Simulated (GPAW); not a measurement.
# Core-hole calculation of the Se K edge in Li2Se (Fm-3m), part 2 of 3

Aim: the near-edge shape at the Se K edge of Li2Se (Fm-3m), and what the core hole does to it.

GPAW 26.7.0; X-ray absorption from dipole matrix elements to empty bands, plane-wave PAW PBE.

So far. Step 2 (The field without a hole): The mesh shows a gap of 3.11 eV, so the hole is first treated in a charged cell, without the excited electron. Step 3 (Spectrum without a core hole, Se atom 1): Main maxima below 30 eV (height): 5.8 eV (1.67), 12.0 eV (1.28), 18.2 eV (0.88) and 22.8 eV (0.83). A K edge sees empty p states on the absorber.

### 5. Spectrum with FCH, Se atom 1

The holes are 6.0 Å apart. In GPAW the data set carries the hole's charge, so charge=0 means a charged cell and charge=-1 a neutral one. The excited electron is left out and a uniform background balances the charge. After the field has converged, empty bands are computed with the density fixed and the dipole matrix elements are summed.

Contents of xas.py:

```python
import numpy as np
from ase import Atoms
from ase.parallel import parprint, paropen
from gpaw import GPAW, PW, FermiDirac, Mixer, MixerDif, setup_paths
from gpaw.test import gen
setup_paths.insert(0, '.')
gen('Se', name='fch1s', xcname='PBE', corehole=(1, 0, 1), write_xml=True)
from gpaw.mpi import world
world.barrier()

atoms = Atoms('Se4Li8',
    cell=[[0, -6.005, 0],
     [-6.005, 0, 0],
     [0, 0, -6.005]],
    scaled_positions=[[0, 0, 0],
     [0.5, 0, 0.5],
     [0, 0.5, 0.5],
     [0.5, 0.5, 0],
     [0.25, 0.25, 0.25],
     [0.75, 0.25, 0.75],
     [0.25, 0.75, 0.75],
     [0.75, 0.75, 0.25],
     [0.75, 0.75, 0.75],
     [0.25, 0.75, 0.25],
     [0.75, 0.25, 0.25],
     [0.25, 0.25, 0.75]],
    pbc=True)
atoms.calc = calc = GPAW(legacy_gpaw=True, mode=PW(500, force_complex_dtype=True), xc='PBE', setups={0: 'fch1s'},
    kpts={'size': (3, 3, 3), 'gamma': True}, occupations=FermiDirac(0.02),
    charge=0, mixer=Mixer(0.1, 5, 50), maxiter=150,
    convergence={'density': 0.0001, 'eigenstates': 1e-6}, txt='scf.txt')
energy = atoms.get_potential_energy() + calc.get_reference_energy()
ef = calc.get_fermi_level()
out = dict(energy=energy, fermi=ef, forces=atoms.get_forces().tolist())
parprint(f'all-electron energy {energy:.4f} eV, Fermi level {ef:.4f} eV')
ev = np.array([[calc.get_eigenvalues(k, s) for k in range(len(calc.get_ibz_k_points()))] for s in range(calc.get_number_of_spins())])
out['homo'], out['lumo'], out['counts'] = ev[ev < ef].max(), ev[ev > ef].min(), sorted(set((ev < ef).sum((0, 2)).tolist()))
out['filled'] = (ev[:, 0] < ef).sum(1).tolist()

from ase.units import Ha
from gpaw.xas import dipole_matrix_elements
nb = int(calc.get_number_of_electrons() / 2) + 132
top, nb = nb, nb + 8 + nb // 12
nscf = calc.fixed_density(kpts={'size': (3, 3, 3), 'gamma': True}, nbands=nb,
    convergence={'bands': top, 'eigenstates': 5e-3}, maxiter=60, txt='nscf.txt')
cell = atoms.cell.array
ops = [cell.T @ U.T @ np.linalg.inv(cell.T) for U in nscf.wfs.kd.symmetry.op_scc]
filled = [16]  # bands filled in the ground state, by spin
E = np.arange(-6, 34, 0.1)
fwhm = np.interp(E, [4, 25], [2.33, 3.5])
Y, X, zero, highest = 0, 0, 1e9, 1e9
for spin in range(nscf.get_number_of_spins()):
    wfs = nscf.wfs
    mine = wfs.bd.get_slice()  # this rank's bands
    A = dipole_matrix_elements(wfs.setups[0])
    eps = np.zeros((wfs.kd.nibzkpts, nb))
    d = np.zeros((3, A.shape[1], wfs.kd.nibzkpts, nb), complex)
    for kpt in wfs.kpt_u:
        if kpt.s == spin and 0 in kpt.P_ani:
            eps[kpt.k, mine] = kpt.eps_n * Ha
            d[:, :, kpt.k, mine] = (kpt.weight * wfs.nspins / 2) ** 0.5 * np.inner(A, kpt.P_ani[0])
    world.sum(eps)
    world.sum(d)
    T = np.einsum('amkn,bmkn->abkn', d, d.conj()).real
    T = sum(np.einsum('ai,ijkn,bj->abkn', R, T, R) for R in ops) / len(ops)
    empty = np.ones_like(eps, bool) & (np.arange(nb) >= filled[spin])
    zero, highest = min(zero, eps[empty].min()), min(highest, eps[:, top - 1].min())
    lines = [(eps, T, empty)] if spin == 0 else lines + [(eps, T, empty)]
for eps, T, empty in lines:
    f = np.einsum('aakn->akn', T).reshape(3, -1)
    x = eps.ravel() - zero
    w = np.interp(x, E, fwhm) / 2.35482
    g = np.exp(-0.5 * ((E[:, None] - x) / w) ** 2) / (w * (2 * np.pi) ** 0.5)
    Y = Y + (f * empty.ravel()) @ g.T
    X = X + (f * ~empty.ravel()) @ g.T
out.update(E=E.round(2).tolist(), xas=Y.tolist(), xes=X.tolist(), zero=zero, valid=highest - zero, nk=len(eps), nb=nb)
for i in range(0, len(E), 10):
    parprint(f'{E[i]:7.2f}', *(f'{v:10.3e}' for v in Y[:, i]))
import json
with paropen('out.json', 'w') as f:
    json.dump(out, f)
```

Started as:

```bash
$ OMP_NUM_THREADS=1 mpirun -n 4 gpaw python xas.py
```

Numbers of over 12 decimals in the logs are rounded to 6 here.

Log:

```text
Input parameters:
  convergence: {density: 0.0001,
                eigenstates: 1e-06}
  kpts: {gamma: True,
         size: (3, 3, 3)}
  maxiter: 150
  mixer: {backend: pulay,
          beta: 0.1,
          method: separate,
          nmaxold: 5,
          weight: 50}
  mode: {ecut: 500.0,
         force_complex_dtype: True,
         name: pw}
  occupations: {fixmagmom: False,
                name: fermi-dirac,
                width: 0.02}
  setups: {0: fch1s}
  xc: PBE

Initialize ...

[... PAW data sets ...]

Reference energy: -253333.124174  # eV

Spin-paired calculation

[... convergence settings ...]
Symmetries present (total): 48
  [... symmetry matrices ...]

27 k-points: 3 x 3 x 3 Monkhorst-Pack grid
4 k-points in the irreducible part of the Brillouin zone
       k-points in crystal coordinates                weights
   0:     0.00000000    0.00000000    0.00000000          1/27
   1:     0.33333333    0.00000000    0.00000000          6/27
   2:     0.33333333    0.33333333    0.00000000         12/27
   3:     0.33333333    0.33333333    0.33333333          8/27

Wave functions: Plane wave expansion
  Cutoff energy: 500.000 eV
  Number of coefficients (min, max): 5449, 5522
  Pulay-stress correction: 0.000000 eV/Ang^3 (de/decut=0.000000)
  Using FFTW library
  Wavefunction extrapolation:
    Improved wavefunction reuse through dual PAW basis

Occupation numbers: Fermi-Dirac:
  width: 0.0200  # eV

Eigensolver
   Davidson(niter=2)

Densities:
  Coarse grid: 32*32*32 grid
  Fine grid: 64*64*64 grid
  Total Charge: 1.000000

Density mixing:
  Method: separate
  Backend: pulay
  Linear mixing parameter: 0.1
  old densities: 5
  Width of damping distribution: 1.1
  Damping of long wavelength oscillations: 50

[... Hamiltonian set-up ...]
Number of atoms: 12
Number of atomic orbitals: 48
Number of bands in calculation: 24
Number of valence electrons: 32
Bands to converge: occupied

... initialized

Initializing position-dependent things.

Density initialized from atomic densities
Creating initial wave functions:
  24 bands from LCAO basis set

                     Se
            Se
         Li     Li
             Se
       Li      Li
                   Se
         Li     Li
       Li      Li

Atomic positions and initial magnetic moments

Positions:
   0 Se     0.000000    0.000000    0.000000    ( 0.0000,  0.0000,  0.0000)
   1 Se     0.000000   -3.002500   -3.002500    ( 0.0000,  0.0000,  0.0000)
   2 Se    -3.002500    0.000000   -3.002500    ( 0.0000,  0.0000,  0.0000)
   3 Se    -3.002500   -3.002500    0.000000    ( 0.0000,  0.0000,  0.0000)
   4 Li    -1.501250   -1.501250   -1.501250    ( 0.0000,  0.0000,  0.0000)
   5 Li    -1.501250   -4.503750   -4.503750    ( 0.0000,  0.0000,  0.0000)
   6 Li    -4.503750   -1.501250   -4.503750    ( 0.0000,  0.0000,  0.0000)
   7 Li    -4.503750   -4.503750   -1.501250    ( 0.0000,  0.0000,  0.0000)
   8 Li    -4.503750   -4.503750   -4.503750    ( 0.0000,  0.0000,  0.0000)
   9 Li    -4.503750   -1.501250   -1.501250    ( 0.0000,  0.0000,  0.0000)
  10 Li    -1.501250   -4.503750   -1.501250    ( 0.0000,  0.0000,  0.0000)
  11 Li    -1.501250   -1.501250   -4.503750    ( 0.0000,  0.0000,  0.0000)

Unit cell:
           periodic     x           y           z      points  spacing
  1. axis:    yes    0.000000   -6.005000    0.000000    32     0.1877
  2. axis:    yes   -6.005000    0.000000    0.000000    32     0.1877
  3. axis:    yes    0.000000    0.000000   -6.005000    32     0.1877

  Lengths:   6.005000   6.005000   6.005000
  Angles:   90.000000  90.000000  90.000000

Effective grid spacing dv^(1/3) = 0.1877

iter:   1   -58.866299
iter:   2   -58.575871   -2.06  -0.97
iter:   3   -58.117483   -1.65  -1.02
iter:   4   -58.107519   -2.96  -1.27
iter:   5   -58.135724   -2.71  -1.35
iter:   6   -58.131784   -3.50  -2.15
iter:   7   -58.133645c  -4.10  -2.37
iter:   8   -58.131639c  -3.94  -2.22
iter:   9   -58.131675c  -5.25  -2.97
iter:  10   -58.131759c  -5.02  -3.01
iter:  11   -58.131716c  -5.69  -2.91
iter:  12   -58.131697c  -5.87  -3.33
iter:  13   -58.131697c  -6.96c -3.77
iter:  14   -58.131696c  -7.07c -3.82
iter:  15   -58.131695c  -7.71c -4.07c

Converged after 15 iterations.

Dipole moment: (-0.000000, -0.000000, -0.000000) |e|*Ang

Energy contributions relative to reference atoms: (reference = -253333.124174)

Kinetic:        +52.676010
Potential:      -65.892131
External:        +0.000000
XC:             -44.711710
Entropy (-ST):   -0.000000
Local:           -0.203864
SIC:             +0.000000
--------------------------
Free energy:    -58.131695
Extrapolated:   -58.131695

Showing only first 2 kpts
 Kpt  Band  Eigenvalues  Occupancy
  0    14      1.75962    2.00000
  0    15      1.75962    2.00000
  0    16      4.53206    0.00000
  0    17      4.75041    0.00000

  1    14      1.43119    2.00000
  1    15      1.43119    2.00000
  1    16      5.36987    0.00000
[...]
Fermi level: 2.93250

Gap: 2.772 eV
Transition (v -> c):
  (s=0, k=0, n=15, [0.00, 0.00, 0.00]) -> (s=0, k=0, n=16, [0.00, 0.00, 0.00])
No difference between direct/indirect transitions

Forces in eV/Ang:
  0 Se    0.00000    0.00000    0.00000
  1 Se    0.00000    0.00000    0.00000
  2 Se    0.00000    0.00000    0.00000
  3 Se    0.00000    0.00000    0.00000
  4 Li   -0.33485   -0.33485   -0.33485
  5 Li   -0.33485    0.33485    0.33485
  6 Li    0.33485   -0.33485    0.33485
  7 Li    0.33485    0.33485   -0.33485
  8 Li    0.33485    0.33485    0.33485
  9 Li    0.33485   -0.33485   -0.33485
 10 Li   -0.33485    0.33485   -0.33485
 11 Li   -0.33485   -0.33485    0.33485
Scalar-relativistic atomic PBE calculation for Se (Selenium, Z=34)
Core hole in 1s state (1s occupation: 1.0)
600 radial gridpoints.
|------------------------------------------------|
|------------------------------------------------|
[... the atom generator's iteration count ...]

Energy contributions:
-------------------------
Kinetic:    +1995.332652
XC:           -77.338929
Potential:  -3880.415820
-------------------------
Total:      -1962.422097

state      eigenvalue         ekin         rmax
-----------------------------------------------
1s^1.0 :  -474.645999   596.265971        0.029
2s^2.0 :   -62.888667   119.745014        0.161
2p^6.0 :   -56.461753   117.818727        0.128
3s^2.0 :    -8.979962    28.652734        0.489
3p^6.0 :    -6.776424    26.375695        0.482
3d^10.0:    -2.889029    21.572423        0.430
4s^2.0 :    -1.099374     4.413458        1.422
4p^4.0 :    -0.643622     3.138376        1.627
-----------------------------------------------
(units: Bohr and Hartree)

Generating PAW setup
Kinetic energy of the core from tauc = 1996.400626
Cutoffs:
rc(s)=1.600
rc(p)=1.900
rc(d)=1.600
rc(vbar)=1.440
rc(comp)=1.600
rc(nct)=1.900

Kinetic energy of the core states: 1973.952231
Charge: 1.0
Core electrons: 27.0
Valence electrons: 6.0
Pseudo-core charge: 0.683671
Shape function alpha=3.906
Pseudo-electron charge 7.110734
state    eigenvalue         norm
--------------------------------
4s(2) :    -1.099374     1.141074
*s    :    -0.099374
4p(4) :    -0.643622     1.036229
*p    :     0.356378
*d    :     0.000000
--------------------------------

Diagonalizing with gridspacing h=0.050

state   all-electron     PAW
-------------------------------
4s:      -1.099374    -1.100023
4p:      -0.643622    -0.644201
*d:                   -0.133486
*f:                   -0.018142
-------------------------------
all-electron energy -253391.2559 eV, Fermi level 2.9325 eV
[...]
31.00  8.940e-08  8.940e-08  8.940e-08
  32.00  9.472e-08  9.472e-08  9.472e-08
  33.00  9.942e-08  9.942e-08  9.942e-08
```

Elapsed: 13 s, on 4 MPI ranks of Intel Xeon 6975P-C (Granite Rapids), shared host; peak memory 0.33 GiB.

The Se K spectrum, Se atom 1, full core hole (charged cell) (energy from the lowest empty level; intensity scaled to a mean of 1 over the first 20 eV):

| E (eV) | intensity |
| --- | --- |
| -2.0 | 0.00 |
| -1.5 | 0.00 |
| -1.0 | 0.02 |
| -0.5 | 0.05 |
| 0.0 | 0.11 |
| 0.5 | 0.20 |
| 1.0 | 0.32 |
| 1.5 | 0.46 |
| 2.0 | 0.64 |
| 2.5 | 0.85 |
| 3.0 | 1.09 |
| 3.5 | 1.35 |
| 4.0 | 1.60 |
| 4.5 | 1.80 |
| 5.0 | 1.91 |
| 5.5 | 1.87 |
| 6.0 | 1.72 |
| 6.5 | 1.53 |
| 7.0 | 1.36 |
| 7.5 | 1.19 |
| 8.0 | 1.03 |
| 8.5 | 0.89 |
| 9.0 | 0.81 |
| 9.5 | 0.83 |
| 10.0 | 0.93 |
| 10.5 | 1.07 |
| 11.0 | 1.19 |
| 11.5 | 1.22 |
| 12.0 | 1.17 |
| 12.5 | 1.05 |
| 13.0 | 0.92 |
| 13.5 | 0.82 |
| 14.0 | 0.77 |
| 14.5 | 0.77 |
| 15.0 | 0.79 |
| 15.5 | 0.81 |
| 16.0 | 0.82 |
| 16.5 | 0.82 |
| 17.0 | 0.81 |
| 17.5 | 0.80 |
| 18.0 | 0.78 |
| 18.5 | 0.77 |
| 19.0 | 0.77 |
| 19.5 | 0.80 |
| 20.0 | 0.83 |
| 20.5 | 0.87 |
| 21.0 | 0.90 |
| 21.5 | 0.91 |
| 22.0 | 0.89 |
| 22.5 | 0.85 |
| 23.0 | 0.80 |
| 23.5 | 0.74 |
| 24.0 | 0.69 |
| 24.5 | 0.65 |
| 25.0 | 0.64 |
| 25.5 | 0.67 |
| 26.0 | 0.73 |
| 26.5 | 0.81 |
| 27.0 | 0.89 |
| 27.5 | 0.96 |
| 28.0 | 1.00 |
| 28.5 | 1.02 |
| 29.0 | 1.01 |
| 29.5 | 1.00 |
| 30.0 | 0.99 |
| 30.5 | 1.00 |
| 31.0 | 1.02 |

Main maxima below 30 eV (height): 5.2 eV (1.92), 11.4 eV (1.23), 16.4 eV (0.82) and 21.4 eV (0.91). 

### 6. Reference energy of the supercell

The cell and mesh change for the next run, so it gets a reference energy of its own.

Contents of scf.py:

```python
import numpy as np
from ase import Atoms
from ase.parallel import parprint, paropen
from gpaw import GPAW, PW, FermiDirac, Mixer, MixerDif, setup_paths
from gpaw.test import gen
setup_paths.insert(0, '.')
gen('Se', name='nch1s', xcname='PBE', corehole=(1, 0, 0), write_xml=True)
from gpaw.mpi import world
world.barrier()

atoms = Atoms('Se2Li4',
    cell=[[0, -3.0025, -3.0025],
     [0, -3.0025, 3.0025],
     [-6.005, 0, 0]],
    scaled_positions=[[0, 0, 0],
     [0.5, 0.5, 0.5],
     [0.5, 0, 0.25],
     [0, 0.5, 0.75],
     [0.5, 0, 0.75],
     [0, 0.5, 0.25]],
    pbc=True)
atoms.calc = calc = GPAW(legacy_gpaw=True, mode=PW(500, force_complex_dtype=True), xc='PBE', setups={0: 'nch1s'},
    kpts={'size': (4, 4, 3), 'gamma': True}, occupations=FermiDirac(0.02),
    charge=0, mixer=Mixer(0.1, 5, 50), maxiter=150,
    convergence={'density': 0.0001, 'eigenstates': 1e-6}, txt='scf.txt')
energy = atoms.get_potential_energy() + calc.get_reference_energy()
ef = calc.get_fermi_level()
out = dict(energy=energy, fermi=ef, forces=atoms.get_forces().tolist())
parprint(f'all-electron energy {energy:.4f} eV, Fermi level {ef:.4f} eV')
ev = np.array([[calc.get_eigenvalues(k, s) for k in range(len(calc.get_ibz_k_points()))] for s in range(calc.get_number_of_spins())])
out['homo'], out['lumo'], out['counts'] = ev[ev < ef].max(), ev[ev > ef].min(), sorted(set((ev < ef).sum((0, 2)).tolist()))
out['filled'] = (ev[:, 0] < ef).sum(1).tolist()
import json
with paropen('out.json', 'w') as f:
    json.dump(out, f)
```

Started as:

```bash
$ OMP_NUM_THREADS=1 mpirun -n 4 gpaw python scf.py
```

Log:

```text
Input parameters:
  convergence: {density: 0.0001,
                eigenstates: 1e-06}
  kpts: {gamma: True,
         size: (4, 4, 3)}
  maxiter: 150
  mixer: {backend: pulay,
          beta: 0.1,
          method: separate,
          nmaxold: 5,
          weight: 50}
  mode: {ecut: 500.0,
         force_complex_dtype: True,
         name: pw}
  occupations: {fixmagmom: False,
                name: fermi-dirac,
[...]
4s(2) :    -0.634914     1.091049
*s    :     0.365086
4p(4) :    -0.239319     1.027021
*p    :     0.760681
*d    :     0.000000
--------------------------------

Diagonalizing with gridspacing h=0.050

state   all-electron     PAW
-------------------------------
4s:      -0.634914    -0.635422
4p:      -0.239319    -0.239692
*d:                    0.039336
*f:                    0.072876
-------------------------------
all-electron energy -133040.3746 eV, Fermi level 2.8454 eV
[key lines of the parts left out:]
Converged after 12 iterations.
Dipole moment: (-0.000000, -0.000000, -0.000000) |e|*Ang
Free energy:    -22.158244
Fermi level: 2.84537
```

Elapsed: 4.3 s, on 4 MPI ranks; peak memory 0.2 GiB; 17 s of CPU time.

### 7. Spectrum with FCH, Se atom 1

A smaller cell brings the holes closer; here they are 4.2 Å apart.

Changed against the first core-hole run: supercell atoms from 12 to 6; the field's mesh follows (3×3×3 to 4×4×3).

Changes to xas.py since step 5:

```diff
@@ -10,21 +10,15 @@
 
-atoms = Atoms('Se4Li8',
-    cell=[[0, -6.005, 0],
-     [-6.005, 0, 0],
-     [0, 0, -6.005]],
+atoms = Atoms('Se2Li4',
+    cell=[[0, -3.0025, -3.0025],
+     [0, -3.0025, 3.0025],
+     [-6.005, 0, 0]],
     scaled_positions=[[0, 0, 0],
-     [0.5, 0, 0.5],
-     [0, 0.5, 0.5],
-     [0.5, 0.5, 0],
-     [0.25, 0.25, 0.25],
-     [0.75, 0.25, 0.75],
-     [0.25, 0.75, 0.75],
-     [0.75, 0.75, 0.25],
-     [0.75, 0.75, 0.75],
-     [0.25, 0.75, 0.25],
-     [0.75, 0.25, 0.25],
-     [0.25, 0.25, 0.75]],
+     [0.5, 0.5, 0.5],
+     [0.5, 0, 0.25],
+     [0, 0.5, 0.75],
+     [0.5, 0, 0.75],
+     [0, 0.5, 0.25]],
     pbc=True)
 atoms.calc = calc = GPAW(legacy_gpaw=True, mode=PW(500, force_complex_dtype=True), xc='PBE', setups={0: 'fch1s'},
-    kpts={'size': (3, 3, 3), 'gamma': True}, occupations=FermiDirac(0.02),
+    kpts={'size': (4, 4, 3), 'gamma': True}, occupations=FermiDirac(0.02),
     charge=0, mixer=Mixer(0.1, 5, 50), maxiter=150,
@@ -41,5 +35,5 @@
 from gpaw.xas import dipole_matrix_elements
-nb = int(calc.get_number_of_electrons() / 2) + 132
+nb = int(calc.get_number_of_electrons() / 2) + 68
 top, nb = nb, nb + 8 + nb // 12
-nscf = calc.fixed_density(kpts={'size': (3, 3, 3), 'gamma': True}, nbands=nb,
+nscf = calc.fixed_density(kpts={'size': (5, 5, 3), 'gamma': True}, nbands=nb,
     convergence={'bands': top, 'eigenstates': 5e-3}, maxiter=60, txt='nscf.txt')
@@ -47,3 +41,3 @@
 ops = [cell.T @ U.T @ np.linalg.inv(cell.T) for U in nscf.wfs.kd.symmetry.op_scc]
-filled = [16]  # bands filled in the ground state, by spin
+filled = [8]  # bands filled in the ground state, by spin
 E = np.arange(-6, 34, 0.1)
```

Started as:

```bash
$ OMP_NUM_THREADS=1 mpirun -n 4 gpaw python xas.py
```

Log:

```text
Input parameters:
  convergence: {density: 0.0001,
                eigenstates: 1e-06}
  kpts: {gamma: True,
         size: (4, 4, 3)}
  maxiter: 150
  mixer: {backend: pulay,
          beta: 0.1,
          method: separate,
          nmaxold: 5,
          weight: 50}
  mode: {ecut: 500.0,
         force_complex_dtype: True,
         name: pw}
  occupations: {fixmagmom: False,
                name: fermi-dirac,
[...]
*p    :     0.356378
*d    :     0.000000
--------------------------------

Diagonalizing with gridspacing h=0.050

state   all-electron     PAW
-------------------------------
4s:      -1.099374    -1.100023
4p:      -0.643622    -0.644201
*d:                   -0.133486
*f:                   -0.018142
-------------------------------
all-electron energy -120351.0529 eV, Fermi level 3.2940 eV
[...]
32.00  9.947e-08  9.615e-08  9.615e-08
  33.00  1.004e-07  9.137e-08  9.137e-08
[key lines of the parts left out:]
Converged after 16 iterations.
Dipole moment: (-0.000000, -0.000000, 0.000000) |e|*Ang
Free energy:    -36.144282
Fermi level: 3.29402
```

The job ended after 8.6 s (4 MPI ranks; peak memory 0.24 GiB).

These settings depart from the first run's and aren't meant as converged.

Against the first run the r.m.s. difference is 7 %. The highest intensity below 24 eV goes from 5.2 eV (1.92) to 5.6 eV (1.88).

| E (eV) | first run | this run |
| --- | --- | --- |
| -2.0 | 0.00 | 0.00 |
| -0.5 | 0.05 | 0.04 |
| 1.0 | 0.32 | 0.29 |
| 2.5 | 0.85 | 0.76 |
| 4.0 | 1.60 | 1.42 |
| 5.5 | 1.87 | 1.88 |
| 7.0 | 1.36 | 1.41 |
| 8.5 | 0.89 | 0.91 |
| 10.0 | 0.93 | 1.05 |
| 11.5 | 1.22 | 1.20 |
| 13.0 | 0.92 | 0.98 |
| 14.5 | 0.77 | 0.85 |
| 16.0 | 0.82 | 0.81 |
| 17.5 | 0.80 | 0.76 |
| 19.0 | 0.77 | 0.79 |
| 20.5 | 0.87 | 0.87 |
| 22.0 | 0.89 | 0.85 |
| 23.5 | 0.74 | 0.78 |
| 25.0 | 0.64 | 0.68 |
| 26.5 | 0.81 | 0.75 |
| 28.0 | 1.00 | 0.91 |
| 29.5 | 1.00 | 1.02 |
| 31.0 | 1.02 | 1.10 |

(Continued in part 3 of 3.)

[Banner, clock and machine lines of the logs are left out without a mark of their own.]

[Logs are printed without paths, hosts, clocks, repeated set-up lines and the standing remarks that a program may print on its own settings, such as how far it seeks lower states.]

[Hosts, paths, dates, database ids (printed as entryN), source tags and the programs' standing remarks are cut or masked in the printed files.]

[Lists of maxima count a maximum above −3 eV only where it reaches 4 % of the highest in the window and stands out from its surroundings by 2 % of it (1.5 % where it reaches 55 %); shoulders and weaker maxima are passed over, and of the rest the first, up to two pre-edge ones and the few strongest are named.]
